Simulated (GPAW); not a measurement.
**Energy-loss spectra of AlN at finite momentum**

What would EELS show for AlN at finite q?

Main program and level: GPAW 26.7.0; DFT, LDA, plane-wave PAW (GPAW data sets), scalar-relativistic, RPA, finite momentum transfer.

Most raw output is cut from this account.

## (1) The structure

It takes space group F-43m (No. 216, cubic). Conventional cell: a = 4.368 Å, b = 4.368 Å, c = 4.368 Å, α = 90.00°, β = 90.00°, γ = 90.00°. Al has 4 N at 1.89 Å nearest. Nearest to N lie 4 Al at 1.89 Å. Farther neighbours and most contacts between anions are not listed.

Structure file:

```cif
data_structure
_symmetry_space_group_name_H-M 'F-43m'
_symmetry_Int_Tables_number 216
_cell_length_a 4.3680
_cell_length_b 4.3680
_cell_length_c 4.3680
_cell_angle_alpha 90.000
_cell_angle_beta 90.000
_cell_angle_gamma 90.000
_cell_volume 83.34
loop_
_atom_site_label
_atom_site_type_symbol
_atom_site_symmetry_multiplicity
_atom_site_Wyckoff_symbol
_atom_site_fract_x
_atom_site_fract_y
_atom_site_fract_z
_atom_site_occupancy
Al1 Al 4 a 0.00000 0.00000 0.00000 1
N1 N 4 d 0.25000 0.25000 0.75000 1
```

## (2) Ground state

The self-consistent density comes first; it also tells whether there is a gap, which decides the occupations and the need for a Drude term.

This step: DFT, LDA, plane-wave PAW (GPAW data sets), scalar-relativistic, ground state (GPAW 26.7.0).

File gs.py:

```python
from ase import Atoms
from ase.dft.bandgap import bandgap
from gpaw import GPAW, PW, FermiDirac

atoms = Atoms(['Al', 'N'],
              cell=[[0.000000000000, 2.183993559600, 2.183993559600],
                    [2.183993559600, 0.000000000000, 2.183993559600],
                    [2.183993559600, 2.183993559600, 0.000000000000]],
              scaled_positions=[[0.000000000000, 0.000000000000, 0.000000000000],
                                [0.250000000000, 0.250000000000, 0.250000000000]],
              pbc=[True, True, True])
atoms.calc = GPAW(mode=PW(450), xc='LDA', kpts={'size': (9, 9, 9), 'gamma': True},
                  occupations=FermiDirac(0.05), maxiter=150, txt='gs.txt')
print('energy (eV)', atoms.get_potential_energy())
print('Fermi level (eV)', atoms.calc.get_fermi_level())
print('valence electrons', atoms.calc.get_number_of_electrons())
print('gap (eV)', bandgap(atoms.calc, output=None)[0])
print('direct gap (eV)', bandgap(atoms.calc, direct=True, output=None)[0])
atoms.calc.write('gs.gpw')
```

The run is started by

```sh
> OMP_NUM_THREADS=1 python gs.py
```

It took 3.7 s on 1 thread of Arm Neoverse V1, shared host; peak memory 0.12 GiB.

Numbers from this step:

- energy: -15.23 eV
- Fermi energy: 6.731 eV
- gap on the k-mesh: 3.354 eV
- direct gap on the mesh: 4.082 eV
- electrons: 8

There is a gap, 3.35 eV on this mesh (points off the mesh can give less).

## (3) Bands for the response

The response needs many more empty bands than the density does.

This step: DFT, LDA, plane-wave PAW (GPAW data sets), scalar-relativistic, bands at fixed density (GPAW 26.7.0).

File nscf.py:

```python
from ase.dft.bandgap import bandgap
from gpaw import GPAW, FermiDirac

calc = GPAW('gs.gpw').fixed_density(kpts={'size': (16, 16, 16), 'gamma': True}, nbands=23, convergence={'bands': 17},
                                    occupations=FermiDirac(0.001), txt='nscf.txt')
print('gap (eV)', bandgap(calc, output=None)[0])
print('direct gap (eV)', bandgap(calc, direct=True, output=None)[0])
print('top band over the Fermi level (eV)', min(calc.get_eigenvalues(kpt=k)[16] for k in range(len(calc.get_ibz_k_points()))) - calc.get_fermi_level())
calc.write('full.gpw', mode='all')
```

The run is started by

```sh
> OMP_NUM_THREADS=1 python nscf.py
```

The job ended after 20 s (1 thread; peak memory 0.16 GiB).

Read-outs, printed or worked out from the files:

* gap on the k-mesh: 3.169 eV

## (4) Loss at finite momentum

At finite momentum transfer the loss function −Im 1/ε shows plasmons and single-particle transitions.

This step: DFT, LDA, plane-wave PAW (GPAW data sets), scalar-relativistic, RPA, finite momentum transfer (GPAW 26.7.0).

File eels.py:

```python
import numpy as np
from gpaw.response.df import DielectricFunction

df = DielectricFunction('full.gpw', frequencies={'type': 'nonlinear', 'domega0': 0.03, 'omega2': 8},
                        ecut=80,
                        eta=0.1,
                        nbands=17,
                        txt='df.txt')
for i, q_c in enumerate([[0.0625000000, 0.0625000000, 0.0000000000], [0.1875000000, 0.1875000000, 0.0000000000], [0.3125000000, 0.3125000000, 0.0000000000], [0.5000000000, 0.5000000000, 0.0000000000], [0.7500000000, 0.7500000000, 0.0000000000], [1.0000000000, 1.0000000000, 0.0000000000]]):
    df.get_eels_spectrum(xc='RPA', q_c=np.array(q_c), filename=f'eels_{i}.csv')
```

The run is started by

```sh
> OMP_NUM_THREADS=1 python eels.py
```

It took 23 s on 1 thread; peak memory 0.23 GiB.

This step gave:

* centre of weight of the strongest loss peak in the window: 21.69 eV

The loss function −Im 1/ε(q,E) has structure finer than the step of the table below, so its rows give means over 1 eV, whole bins alone (the curve runs from 0 to 29.1 eV). Peaks (eV: height): q = 0.18 Å⁻¹ 20.8: 2.97, 21.8: 3.29; q = 0.54 Å⁻¹ 22.6: 2.57; q = 0.90 Å⁻¹ 20.7: 1.44, 21.8: 1.48, 23.3: 1.50, 27.8: 1.27; q = 1.44 Å⁻¹ 21.0: 1.06, 28.7: 1.09; q = 2.16 Å⁻¹ 18.3: 0.388, 21.2: 0.380, 26.4: 0.489.

The momentum lies along (0.00, 0.00, 1.00); shown as far as the bands summed reach, 29 eV. The loss function −Im 1/ε(q,E) by energy loss; means over each step:

```
energy loss (eV)  q = 0.18 Å⁻¹  q = 0.54 Å⁻¹  q = 0.90 Å⁻¹  q = 1.44 Å⁻¹  q = 2.16 Å⁻¹
               1        5.4e-4        4.9e-4        4.3e-4        3.0e-4        1.8e-4
               2       0.00115       0.00104        9.3e-4        6.6e-4        3.8e-4
               3       0.00202       0.00176       0.00164       0.00164        6.4e-4
               4       0.00678       0.00310       0.00535       0.00554       0.00109
               5        0.0269        0.0130        0.0140        0.0127       0.00311
               6        0.0591        0.0614        0.0565        0.0285        0.0208
               7        0.0911         0.115         0.110        0.0573        0.0423
               8         0.154         0.149         0.140         0.108        0.0705
               9         0.236         0.193         0.150        0.0981        0.0698
              10         0.191         0.169         0.116        0.0931        0.0545
              11         0.200         0.170         0.141        0.0955        0.0802
              12         0.220         0.184         0.143         0.102         0.103
              13         0.213         0.194         0.172         0.102         0.110
              14         0.287         0.246         0.206         0.154         0.118
              15         0.293         0.317         0.317         0.301         0.126
              16         0.401         0.441         0.423         0.360         0.119
              17         0.560         0.552         0.505         0.308         0.196
              18         0.748         0.807         0.713         0.455         0.346
              19          1.23          1.29          1.09         0.733         0.344
              20          1.94          1.60          1.33         0.803         0.350
              21          2.64          1.82          1.34         0.898         0.365
              22          3.05          2.32          1.34         0.684         0.297
              23          2.28          2.20          1.45         0.633         0.274
              24          1.19          1.23          1.08         0.551         0.271
              25          1.26          1.20          1.07         0.553         0.357
              26          1.18          1.15          1.09         0.692         0.443
              27         0.797          1.01          1.11         0.877         0.444
              28         0.758         0.998          1.16         0.956         0.444
```

## (5) Summary of results

| Quantity | Value |
| --- | --- |
| centre of weight of the strongest loss peak in the window (loss at finite momentum, q = 0.18 per Å) | 21.7 eV |

What this shows: At q = 0.18 Å⁻¹ the loss function has distinct maxima near 8.8 eV, 20.8 eV, 21.8 eV and 25.1 eV. Heights and fine structure depend on the k-mesh and the broadening typed. The window ends at 29 eV, and stronger loss can lie above it. Excitons are missing, and the LDA gap sets the onset of loss too low as a rule.

[Machine, clock and banner lines and Python warnings are left out of the logs.]

[Logs are printed without paths, hosts, clocks, repeated set-up lines and the standing remarks that a program may print on its own settings, such as how far it seeks lower states.]

[Hosts, paths, dates, database ids (printed as entryN), source tags and the programs' standing remarks are cut or masked in the printed files.]
